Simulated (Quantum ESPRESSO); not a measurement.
# Angle-resolved view of bilayer T-SnS2, part 4 of 12

Aim: the bands that angle-resolved photoemission would see on bilayer T-SnS2, and the vacuum level.

Quantum ESPRESSO 7.5; DFT, PBEsol, plane waves, ultrasoft GBRV pseudopotentials, scalar-relativistic (the session's first sound run).

So far, gap on the k-mesh (eV): step 2 (the crystal that the slab is cut from) 1.33.

## Step 6: Projected DOS and spectra

projwfc.x splits the states by atom and shell, which the spectra need, since each shell has its own cross section.

The input, projwfc.in:

```
&projwfc
  prefix = 'pes'
  outdir = './tmp'
  filpdos = 'pes'
  ngauss = 0
  degauss = 0.00882
  DeltaE = 0.05
  Emin = -29.61
  Emax = 12.39
/
```

Command:

```bash
OMP_NUM_THREADS=1 mpirun -n 8 projwfc.x -in projwfc.in > projwfc.out
```

The log of the run:

```text
[banner, memory and clock lines left out]
Program PROJWFC v.7.5 starts

          URL

     ./tmp/pes.save/

     IMPORTANT: XC functional enforced from input :
     Exchange-correlation= PBESOL
                           (   1   4  10   8   0   0   0)
     Any further DFT definition will be discarded
     Please, verify this is what you really want

     negative rho (up, down):  5.197E-05 0.000E+00

     Gaussian broadening (read from input): ngauss,degauss=   0    0.008820

     Calling projwave ....
     one sub-group per band group will be used

     linear algebra parallelized on   4 procs

  Problem Sizes
  natomwfc =           34
  nx       =           17
  nbnd     =           34
  nkstot   =           19
  npwx     =         1016
  nkb      =          108

     Atomic states used for projection
     (read from pseudopotential files):

     state #   1: atom   1 (S  ), wfc  1 (l=0 m= 1)
     state #   2: atom   1 (S  ), wfc  2 (l=1 m= 1)
     state #   3: atom   1 (S  ), wfc  2 (l=1 m= 2)
     state #   4: atom   1 (S  ), wfc  2 (l=1 m= 3)
     state #   5: atom   2 (Sn ), wfc  1 (l=2 m= 1)
     state #   6: atom   2 (Sn ), wfc  1 (l=2 m= 2)
     state #   7: atom   2 (Sn ), wfc  1 (l=2 m= 3)
     state #   8: atom   2 (Sn ), wfc  1 (l=2 m= 4)
     state #   9: atom   2 (Sn ), wfc  1 (l=2 m= 5)
     state #  10: atom   2 (Sn ), wfc  2 (l=0 m= 1)
     state #  11: atom   2 (Sn ), wfc  3 (l=1 m= 1)
     state #  12: atom   2 (Sn ), wfc  3 (l=1 m= 2)
     state #  13: atom   2 (Sn ), wfc  3 (l=1 m= 3)
     state #  14: atom   3 (S  ), wfc  1 (l=0 m= 1)
     state #  15: atom   3 (S  ), wfc  2 (l=1 m= 1)
     state #  16: atom   3 (S  ), wfc  2 (l=1 m= 2)
     state #  17: atom   3 (S  ), wfc  2 (l=1 m= 3)
     state #  18: atom   4 (S  ), wfc  1 (l=0 m= 1)
     state #  19: atom   4 (S  ), wfc  2 (l=1 m= 1)
     state #  20: atom   4 (S  ), wfc  2 (l=1 m= 2)
     state #  21: atom   4 (S  ), wfc  2 (l=1 m= 3)
     state #  22: atom   5 (Sn ), wfc  1 (l=2 m= 1)
     state #  23: atom   5 (Sn ), wfc  1 (l=2 m= 2)
     state #  24: atom   5 (Sn ), wfc  1 (l=2 m= 3)
     state #  25: atom   5 (Sn ), wfc  1 (l=2 m= 4)
     state #  26: atom   5 (Sn ), wfc  1 (l=2 m= 5)
     state #  27: atom   5 (Sn ), wfc  2 (l=0 m= 1)
     state #  28: atom   5 (Sn ), wfc  3 (l=1 m= 1)
     state #  29: atom   5 (Sn ), wfc  3 (l=1 m= 2)
     state #  30: atom   5 (Sn ), wfc  3 (l=1 m= 3)
     state #  31: atom   6 (S  ), wfc  1 (l=0 m= 1)
     state #  32: atom   6 (S  ), wfc  2 (l=1 m= 1)
     state #  33: atom   6 (S  ), wfc  2 (l=1 m= 2)
     state #  34: atom   6 (S  ), wfc  2 (l=1 m= 3)

 k =   0.0000000000  0.0000000000  0.0000000000
==== e(   1) =   -21.00956 eV ====
     psi = 0.409*[#   8]+0.409*[#   9]+0.088*[#   6]+0.088*[#   7]+0.001*[#   3]
          +0.001*[#   4]+0.001*[#  16]+0.001*[#  17]
    |psi|^2 = 1.000
==== e(   2) =   -21.00956 eV ====
     psi = 0.409*[#   8]+0.409*[#   9]+0.088*[#   6]+0.088*[#   7]+0.001*[#   3]
          +0.001*[#   4]+0.001*[#  16]+0.001*[#  17]
    |psi|^2 = 1.000
==== e(   3) =   -20.97457 eV ====
     psi = 0.411*[#  25]+0.411*[#  26]+0.087*[#  23]+0.087*[#  24]+0.001*[#  20]
          +0.001*[#  21]+0.001*[#  33]+0.001*[#  34]
    |psi|^2 = 1.000
==== e(   4) =   -20.97457 eV ====
     psi = 0.411*[#  25]+0.411*[#  26]+0.087*[#  23]+0.087*[#  24]+0.001*[#  20]
          +0.001*[#  21]+0.001*[#  33]+0.001*[#  34]
    |psi|^2 = 1.000
==== e(   5) =   -20.96108 eV ====
     psi = 0.997*[#   5]+0.001*[#   2]+0.001*[#  15]
    |psi|^2 = 1.000
==== e(   6) =   -20.93207 eV ====
     psi = 0.411*[#   6]+0.411*[#   7]+0.089*[#   8]+0.089*[#   9]
    |psi|^2 = 1.000
==== e(   7) =   -20.93207 eV ====
     psi = 0.411*[#   6]+0.411*[#   7]+0.089*[#   8]+0.089*[#   9]
    |psi|^2 = 1.000
==== e(   8) =   -20.92527 eV ====
     psi = 0.997*[#  22]+0.001*[#  19]+0.001*[#  32]
    |psi|^2 = 1.000
==== e(   9) =   -20.89633 eV ====
     psi = 0.412*[#  23]+0.412*[#  24]+0.087*[#  25]+0.087*[#  26]
    |psi|^2 = 1.000
==== e(  10) =   -20.89633 eV ====
     psi = 0.412*[#  23]+0.412*[#  24]+0.087*[#  25]+0.087*[#  26]
    |psi|^2 = 1.000
==== e(  11) =   -14.02980 eV ====
     psi = 0.218*[#  14]+0.191*[#  10]+0.163*[#   1]+0.156*[#  18]+0.128*[#  27]
          +0.104*[#  31]+0.014*[#   2]+0.009*[#  32]+0.007*[#  15]+0.003*[#  19]
          +0.001*[#  28]
    |psi|^2 = 0.997
==== e(  12) =   -13.86962 eV ====
     psi = 0.195*[#  31]+0.192*[#  27]+0.169*[#  18]+0.138*[#   1]+0.129*[#  10]
          +0.105*[#  14]+0.024*[#  19]+0.020*[#  15]+0.015*[#  32]+0.010*[#   2]

    |psi|^2 = 0.997
==== e(  13) =   -12.25893 eV ====
     psi = 0.227*[#   1]+0.189*[#  31]+0.183*[#  14]+0.145*[#  18]+0.135*[#  11]
          +0.110*[#  28]+0.003*[#  19]+0.002*[#  15]+0.002*[#  27]+0.001*[#  10]

    |psi|^2 = 0.999
==== e(  14) =   -11.94753 eV ====
     psi = 0.216*[#  18]+0.200*[#  31]+0.180*[#  14]+0.161*[#   1]+0.130*[#  28]
          +0.105*[#  11]+0.003*[#  15]+0.003*[#  19]
    |psi|^2 = 0.999
==== e(  15) =    -5.73359 eV ====
     psi = 0.186*[#  15]+0.178*[#  19]+0.107*[#  10]+0.100*[#  27]+0.095*[#   2]
          +0.087*[#  32]+0.073*[#   1]+0.068*[#  31]+0.050*[#  14]+0.046*[#  18]

    |psi|^2 = 0.994
==== e(  16) =    -4.95867 eV ====
     psi = 0.151*[#  32]+0.145*[#   2]+0.119*[#  27]+0.114*[#  10]+0.091*[#  18]
          +0.088*[#  14]+0.074*[#  31]+0.074*[#  19]+0.070*[#   1]+0.064*[#  15]

    |psi|^2 = 0.992
[...]
psi = 0.250*[#   2]+0.247*[#  32]+0.232*[#  15]+0.223*[#  19]+0.008*[#  28]
          +0.007*[#  11]+0.006*[#  31]+0.006*[#   1]+0.005*[#  27]+0.005*[#  10]
          +0.002*[#  18]+0.002*[#  14]
[...]
psi = 0.180*[#  16]+0.180*[#  17]+0.121*[#  20]+0.121*[#  21]+0.087*[#   3]
          +0.087*[#   4]+0.047*[#  12]+0.047*[#  13]+0.037*[#  33]+0.037*[#  34]
          +0.024*[#  29]+0.024*[#  30]
[...]
psi = 0.180*[#  16]+0.180*[#  17]+0.121*[#  20]+0.121*[#  21]+0.087*[#   3]
          +0.087*[#   4]+0.047*[#  12]+0.047*[#  13]+0.037*[#  33]+0.037*[#  34]
          +0.024*[#  29]+0.024*[#  30]
[...]
psi = 0.144*[#  33]+0.144*[#  34]+0.121*[#  20]+0.121*[#  21]+0.095*[#   3]
          +0.095*[#   4]+0.057*[#  16]+0.057*[#  17]+0.051*[#  29]+0.051*[#  30]
          +0.028*[#  12]+0.028*[#  13]
[...]
psi = 0.144*[#  33]+0.144*[#  34]+0.121*[#  20]+0.121*[#  21]+0.095*[#   3]
          +0.095*[#   4]+0.057*[#  16]+0.057*[#  17]+0.051*[#  29]+0.051*[#  30]
          +0.028*[#  12]+0.028*[#  13]
[...]
psi = 0.252*[#   2]+0.252*[#  32]+0.208*[#  19]+0.198*[#  15]+0.020*[#  14]
[...]
+0.004*[#  12]+0.004*[#  13]+0.003*[#  14]+0.002*[#  28]
[...]
+0.003*[#  29]+0.003*[#  30]+0.002*[#  27]+0.001*[#  10]
[...]
+0.002*[#  11]+0.002*[#  14]+0.002*[#  10]
[...]
k =   0.0000000000  0.1924500894  0.0000000000
[...]
+0.001*[#   4]+0.001*[#  16]+0.001*[#  17]
[...]
+0.001*[#  21]+0.001*[#  33]+0.001*[#  34]
[...]
psi = 0.345*[#   6]+0.345*[#   7]+0.154*[#   8]+0.154*[#   9]
[...]
psi = 0.349*[#  23]+0.349*[#  24]+0.151*[#  25]+0.151*[#  26]
[...]
+0.002*[#  33]+0.002*[#  34]+0.001*[#  28]
[...]
+0.085*[#  11]+0.003*[#  15]+0.002*[#  19]
[...]
+0.008*[#   1]+0.006*[#  31]+0.004*[#  18]+0.002*[#  14]
[...]
+0.005*[#  30]+0.004*[#  10]+0.003*[#  12]+0.003*[#  13]
[...]
+0.003*[#  27]+0.002*[#  29]+0.002*[#  30]+0.002*[#  15]
[...]
+0.002*[#  29]+0.002*[#  30]+0.002*[#  12]+0.002*[#  13]
[...]
+0.005*[#  28]+0.004*[#  11]+0.004*[#  14]+0.002*[#  31]
[...]
+0.005*[#  11]+0.005*[#  14]+0.005*[#  18]+0.003*[#   1]
[...]
+0.003*[#  33]+0.003*[#  34]+0.001*[#  20]+0.001*[#  21]
[...]
k =   0.0000000000  0.2886751341  0.0000000000
[...]
psi = 0.259*[#   8]+0.259*[#   9]+0.241*[#   6]+0.241*[#   7]
[...]
psi = 0.254*[#  25]+0.254*[#  26]+0.246*[#  23]+0.246*[#  24]
[...]
+0.002*[#  14]
[...]
k =   0.0000000000  0.3849001788  0.0000000000
[...]
psi = 0.363*[#   8]+0.363*[#   9]+0.137*[#   6]+0.137*[#   7]
[...]
psi = 0.360*[#  25]+0.360*[#  26]+0.140*[#  23]+0.140*[#  24]
[...]
+0.002*[#  10]
[...]
k =   0.0000000000  0.4811252234  0.0000000000
[...]
psi = 0.414*[#   8]+0.414*[#   9]+0.086*[#   6]+0.086*[#   7]
[...]
psi = 0.412*[#  25]+0.412*[#  26]+0.088*[#  23]+0.088*[#  24]
[...]
+0.001*[#  13]
[...]
k =   0.0000000000 -0.5773502681  0.0000000000
[...]
psi = 0.428*[#   8]+0.428*[#   9]+0.072*[#   6]+0.072*[#   7]
[...]
psi = 0.426*[#  25]+0.426*[#  26]+0.074*[#  23]+0.074*[#  24]
[...]
+0.001*[#  17]
[...]
+0.001*[#  27]
[...]
+0.001*[#   1]
[...]
+0.002*[#  14]
[...]
k =   0.0833333333  0.1443375670  0.0000000000
[...]
+0.001*[#  14]
[...]
+0.001*[#  31]
[...]
psi = 0.957*[#   5]+0.020*[#   6]+0.020*[#   7]
[...]
psi = 0.369*[#   6]+0.369*[#   7]+0.131*[#   8]+0.131*[#   9]
[...]
psi = 0.957*[#  22]+0.019*[#  23]+0.019*[#  24]
[...]
psi = 0.371*[#  23]+0.371*[#  24]+0.129*[#  25]+0.129*[#  26]
[...]
+0.002*[#  31]
[...]
+0.001*[#  28]
[...]
+0.002*[#  18]
[...]
+0.001*[#  27]
[...]
+0.006*[#  28]
[...]
+0.001*[#  10]
[...]
k =   0.0833333333  0.2405626117  0.0000000000
[...]
+0.003*[#  18]
[...]
+0.002*[#   1]
[...]
k =   0.0833333333  0.3367876564  0.0000000000
[...]
+0.002*[#  29]+0.002*[#  30]
[...]
+0.002*[#  29]+0.002*[#  30]
[...]
psi = 0
[... cut ...]
#  19]+0.046*[#  32]+0.032*[#  15]+0.029*[#   2]
[...]
+0.005*[#  32]+0.002*[#  19]
[...]
+0.002*[#   2]
[...]
k =   0.0833333333  0.4330127011  0.0000000000
[...]
+0.002*[#  29]+0.002*[#  30]
[...]
+0.014*[#  31]+0.008*[#  18]+0.002*[#  10]
[...]
+0.006*[#   1]+0.006*[#  31]+0.002*[#  10]
[...]
+0.013*[#   1]+0.013*[#  18]
[...]
+0.003*[#  13]+0.002*[#  14]+0.002*[#  10]
[...]
+0.002*[#  12]+0.002*[#  13]
[...]
+0.002*[#   1]+0.002*[#  11]
[...]
+0.003*[#  31]
[...]
+0.002*[#  15]+0.002*[#  27]
[...]
+0.001*[#  10]
[...]
+0.001*[#   1]+0.001*[#  18]+0.001*[#  27]
[...]
k =   0.0833333333  0.5292377458  0.0000000000
[...]
+0.006*[#   1]+0.006*[#  14]+0.002*[#   2]+0.002*[#  15]
[...]
+0.007*[#  18]+0.006*[#  31]+0.002*[#  19]+0.002*[#  32]
[...]
+0.001*[#   3]+0.001*[#   4]+0.001*[#  16]+0.001*[#  17]
[...]
+0.001*[#  20]+0.001*[#  21]+0.001*[#  33]+0.001*[#  34]
[...]
+0.001*[#   4]
[...]
+0.002*[#   2]+0.001*[#  33]+0.001*[#  34]
[...]
+0.002*[#   9]+0.001*[#  23]+0.001*[#  24]+0.001*[#  32]
[...]
+0.001*[#   3]+0.001*[#   4]+0.001*[#   8]+0.001*[#   9]
    |psi|^2 = 0.998
==== e(  15) =    -7.13159 eV ====
     psi = 0.373*[#  10]+0.096*[#  27]+0.074*[#  16]+0.074*[#  17]+0.073*[#   3]
[...]
+0.011*[#   2]+0.003*[#  32]+0.002*[#  19]
    |psi|^2 = 0.992
==== e(  16) =    -7.06734 eV ====
     psi = 0.378*[#  27]+0.099*[#  10]+0.075*[#  33]+0.075*[#  34]+0.069*[#  20]
[...]
|psi|^2 = 0.992
==== e(  17) =    -4.83134 eV ====
     psi = 0.125*[#  11]+0.083*[#  16]+0.083*[#  17]+0.083*[#   3]+0.083*[#   4]
[...]
+0.013*[#   1]+0.005*[#  18]+0.002*[#  10]
    |psi|^2 = 0.993
==== e(  18) =    -4.66352 eV ====
     psi = 0.128*[#  28]+0.088*[#  33]+0.088*[#  34]+0.084*[#  20]+0.084*[#  21]
[...]
+0.012*[#  31]+0.007*[#  14]+0.001*[#  10]+0.001*[#  27]
    |psi|^2 = 0.993
==== e(  19) =    -2.94502 eV ====
     psi = 0.142*[#  16]+0.142*[#  17]+0.124*[#  12]+0.124*[#  13]+0.117*[#   3]
[...]
+0.019*[#  21]+0.017*[#  19]+0.011*[#  29]+0.011*[#  30]+0.008*[#  33]
          +0.008*[#  34]+0.007*[#  10]+0.006*[#  28]+0.005*[#  31]+0.004*[#   1]
          +0.003*[#  14]+0.003*[#  11]+0.002*[#  18]
    |psi|^2 = 0.990
==== e(  20) =    -2.89546 eV ====
     psi = 0.134*[#  20]+0.134*[#  21]+0.131*[#  33]+0.131*[#  34]+0.127*[#  29]
          +0.127*[#  30]+0.059*[#  19]+0.050*[#  15]+0.014*[#   3]+0.014*[#   4]
          +0.014*[#  11]+0.013*[#  27]+0.013*[#  32]+0.006*[#  18]+0.005*[#  16]
          +0.005*[#  17]+0.004*[#  12]+0.004*[#  13]+0.002*[#  31]+0.002*[#   2]
          +0.001*[#  28]
    |psi|^2 = 0.990
==== e(  21) =    -2.61722 eV ====
     psi = 0.127*[#  15]+0.111*[#  32]+0.099*[#   2]+0.072*[#  19]+0.060*[#   3]
          +0.060*[#   4]+0.050*[#  16]+0.050*[#  17]+0.047*[#  11]+0.036*[#  12]
          +0.036*[#  13]+0.030*[#  20]+0.030*[#  21]+0.027*[#  28]+0.026*[#  29]
          +0.026*[#  30]+0.026*[#  33]+0.026*[#  34]+0.015*[#   1]+0.015*[#  31]
          +0.011*[#  14]+0.009*[#  18]+0.004*[#  10]+0.002*[#  27]
    |psi|^2 = 0.993
==== e(  22) =    -2.41256 eV ====
     psi = 0.148*[#  19]+0.145*[#   2]+0.111*[#  32]+0.073*[#  15]+0.060*[#  28]
          +0.040*[#  33]+0.040*[#
```

Elapsed: 1.1 s, on 8 MPI ranks of Arm Neoverse V2, shared host.

This step gave:

| Quantity | Value |
| --- | --- |
| zero of energy | valence-band maximum |
| gap from the DOS mesh | 1.354 eV |
| share of occupied states in no projected shell | 0.0047 of the occupied states in the window |

The DOS has structure finer than the step of the table below, so its rows give means over 1 eV, whole bins alone (the curve runs from -21.2 to 5.06 eV). Peaks (eV: height): total -20.7: 74.5, -11.1: 9.36; S 3p -2.4: 3.89, -0.9: 7.24, -0.3: 8.33, 2.6: 2.35; S 3s -11.1: 8.16; Sn 5p -11.8: 0.889, -4.3: 1.18, -3.2: 0.970, -2.4: 1.21; Sn 5s -6.9: 1.76, -5.8: 0.722, 1.9: 0.650, 2.6: 1.52.

DOS against E, zero at the valence-band maximum; means over each step; values in states/eV/cell:

```tsv
E (eV)	total	S 3p	S 3s	Sn 5p	Sn 5s	Sn 4d
-20	0.277	2.7e-4	4.9e-5	4.8e-5	6.2e-6	0.278
-19	0	0	0	0	0	0
-18	0	0	0	0	0	0
-17	0	0	0	0	0	0
-16	0	0	0	0	0	0
-15	0	0	0	0	0	0
-14	0.335	0.0173	0.208	0.0130	0.0961	2.1e-4
-13	1.38	0.0821	0.855	0.166	0.272	0.00130
-12	2.87	0.0745	2.10	0.552	0.128	0.00832
-11	3.42	0.0372	2.94	0.326	0.0687	0.0359
-10	0	0	0	0	0	0
-9	0	0	0	0	0	0
-8	0	2.1e-5	0	0	3.3e-5	0
-7	1.80	0.712	0.155	0.00792	0.906	0.00226
-6	1.55	0.605	0.312	0.0116	0.605	0.00123
-5	1.12	0.553	0.213	0.158	0.191	7.5e-4
-4	2.79	1.78	0.132	0.838	0.00914	0.00413
-3	3.55	2.46	0.132	0.887	0.0341	0.00480
-2	3.88	2.94	0.121	0.750	0.0276	0.00491
-1	5.48	5.03	0.0565	0.289	0.0275	0.0172
0	3.82	3.68	0.0271	0.0518	0.00936	0.0140
1	0.0935	0.0480	0.00128	0.00122	0.0352	7.9e-5
2	1.89	0.994	0.0194	0.0551	0.681	9.8e-4
3	2.02	1.07	0.0267	0.0777	0.738	6.4e-4
4	0.288	0.0311	0.0447	0.174	9.3e-4	0
```

Simulated valence spectra by photon energy, shown to 13 eV, since a deeper line would dwarf them at some energies; the 100 % can be that line's tail at the edge; this run's widths, added to any smearing of the DOS itself: Gaussian 0.35 eV, Lorentzian 0.05 eV. The intensity by binding energy, zero at the valence-band maximum; values in % of the maximum within 13 eV:

```tsv
binding energy (eV)	21.2 eV	150 eV	900 eV	1486.7 eV	9251.7 eV
-1.0	0.538	0.541	0.322	0.233	0.0892
-0.5	1.81	1.81	0.992	0.691	0.208
0.0	47.4	47.4	24.8	16.8	4.06
0.5	96.3	95.9	50.9	35.0	9.71
1.0	76.9	77.4	40.5	28.2	9.42
1.5	42.5	41.4	23.1	16.8	7.50
2.0	46.2	43.5	26.5	20.5	12.2
2.5	58.4	53.7	34.0	26.9	17.3
3.0	36.8	33.2	21.9	17.7	12.4
3.5	30.1	27.3	18.6	15.3	11.0
4.0	31.1	27.2	19.1	15.8	11.5
4.5	27.9	24.8	17.7	15.0	11.9
5.0	5.76	8.65	8.06	7.60	9.82
5.5	9.74	16.8	16.2	15.5	22.3
6.0	7.18	12.6	12.9	12.7	20.8
6.5	9.74	15.7	16.2	16.2	29.0
7.0	14.2	21.8	22.1	22.1	42.7
7.5	0.937	1.44	1.48	1.47	2.72
8.0	0.160	0.273	0.342	0.322	0.404
8.5	0.0991	0.204	0.289	0.270	0.278
9.0	0.0725	0.202	0.308	0.290	0.271
9.5	0.0571	0.248	0.390	0.371	0.338
10.0	0.0468	0.401	0.620	0.601	0.560
10.5	-	1.46	2.15	2.13	2.10
11.0	-	49.6	70.2	70.3	70.4
11.5	-	48.3	66.9	67.2	67.9
12.0	-	30.4	42.0	42.6	45.5
12.5	-	16.4	22.7	23.1	27.1
```

Maxima picked by a test of local sharpness, so broad peaks and shoulders can be missing; peaks within 0.45 eV of a curve's cut are left out. Valence peaks, by row:

```tsv
photon energy (eV)	binding energy (eV)	height (% of the maximum within 13 eV)	main shell	its share (%)
21.2	6.868	15.78	S 3p	98.26
21.2	5.568	10.38	S 3p	98.47
21.2	4.268	36.12	S 3p	77.3
21.2	2.418	59.15	S 3p	84.7
21.2	0.4178	100	S 3p	98.78
150	20.77	273.7	Sn 4d	99.15
150	11.17	71.61	S 3s	96.21
150	6.868	24.34	S 3p	63.9
150	5.618	18	S 3p	56.65
150	4.268	31.43	S 3p	88.69
150	2.418	54.58	S 3p	92.36
150	0.3678	100	S 3p	98.85
900	20.77	3023	Sn 4d	99.93
900	11.17	100	S 3s	90.28
900	6.868	24.85	Sn 5s	50.06
900	5.618	17.54	S 3s	41.57
900	4.268	22.22	S 3p	61.73
900	2.418	34.39	S 3p	71.3
900	0.4178	52.69	S 3p	92.12
1487	20.77	2548	Sn 4d	99.93
1487	11.17	100	S 3s	90.43
1487	6.868	24.86	Sn 5s	60.62
1487	5.618	16.89	S 3s	43.23
1487	4.268	18.56	S 3p	48.76
1487	2.418	27.18	S 3p	59.46
1487	0.4178	36.07	S 3p	88.83
9252	20.77	676.9	Sn 4d	99.76
9252	11.17	100	S 3s	89.87
9252	6.868	47.27	Sn 5s	88.35
9252	5.668	25.07	Sn 5s	68.73
9252	4.268	13.88	Sn 5p	65.75
9252	2.468	17.44	Sn 5p	58.08
9252	0.4678	9.789	S 3p	61.21
```

The intensity has structure finer than the step of the table below, so its rows give means over 1 eV, whole bins alone (the curve runs from -21.2 to 1.46 eV). Peaks (eV: height): S K-beta -0.5: 99.9; S K-beta, E along x -0.5: 88.1; S K-beta, E along y -0.5: 88.1; S K-beta, E along z -0.5: 123; S L2,3 -11.1: 98.3.

Shapes are the site's partial DOS without matrix elements, which overweights lines from ligand s bands. Intensity against emission energy less the core level's binding energy, zero at the valence-band maximum; means over each step; values in % of the unpolarised maximum:

```tsv
emission energy less the core level's binding energy (eV)	S K-beta	S K-beta, E along x	S K-beta, E along y	S K-beta, E along z	S L2,3
-20	0.304	0.306	0.306	0.301	0.0510
-19	0.162	0.158	0.158	0.168	0.0222
-18	0.164	0.160	0.160	0.173	0.0282
-17	0.187	0.180	0.180	0.200	0.0401
-16	0.226	0.214	0.214	0.249	0.0644
-15	0.307	0.276	0.276	0.369	0.133
-14	0.740	0.519	0.519	1.18	4.09
-13	1.63	1.26	1.26	2.38	15.8
-12	1.67	1.44	1.44	2.12	38.5
-11	1.21	1.12	1.12	1.39	51.7
-10	0.844	0.862	0.862	0.806	0.617
-9	1.18	1.28	1.28	0.983	0.173
-8	2.74	3.29	3.29	1.64	0.126
-7	12.0	15.5	15.5	4.88	2.88
-6	13.2	12.9	12.9	13.9	5.50
-5	17.0	15.9	15.9	19.3	4.02
-4	32.9	36.1	36.1	26.4	2.41
-3	46.8	48.5	48.5	43.5	2.44
-2	58.7	58.5	58.5	59.2	2.20
-1	84.8	75.6	75.6	103	1.05
0	61.5	54.9	54.9	74.5	0.500
```

Window up to 5.1 eV. Shell moments, by row:

```tsv
element	shell	occupied states an atom	centre of occupied part (eV)	rms width of occupied part (eV)	centre up to the window's top (eV)	rms width up to the window's top (eV)
S	3s	1.825	-10.69	2.909	-10.15	3.995
S	3p	4.505	-2.267	2.321	-1.653	2.753
Sn	4d	9.995	-20.69	1.052	-20.69	1.076
Sn	5s	1.188	-7.703	3.033	-3.804	5.503
Sn	5p	2.028	-5.292	4.094	-2.982	5.503
```

[end of part 4 of 12]

[Logs are printed without paths, hosts, clocks, repeated set-up lines and the standing remarks that a program may print on its own settings, such as how far it seeks lower states.]

[Hosts, paths, dates, database ids (printed as entryN), source tags and the programs' standing remarks are cut or masked in the printed files.]

[Maps of the electrostatic potential energy from the unnamed code leave out the sawtooth potential of an applied field or a dipole correction, so their vacuum need not be flat; work functions include it.]
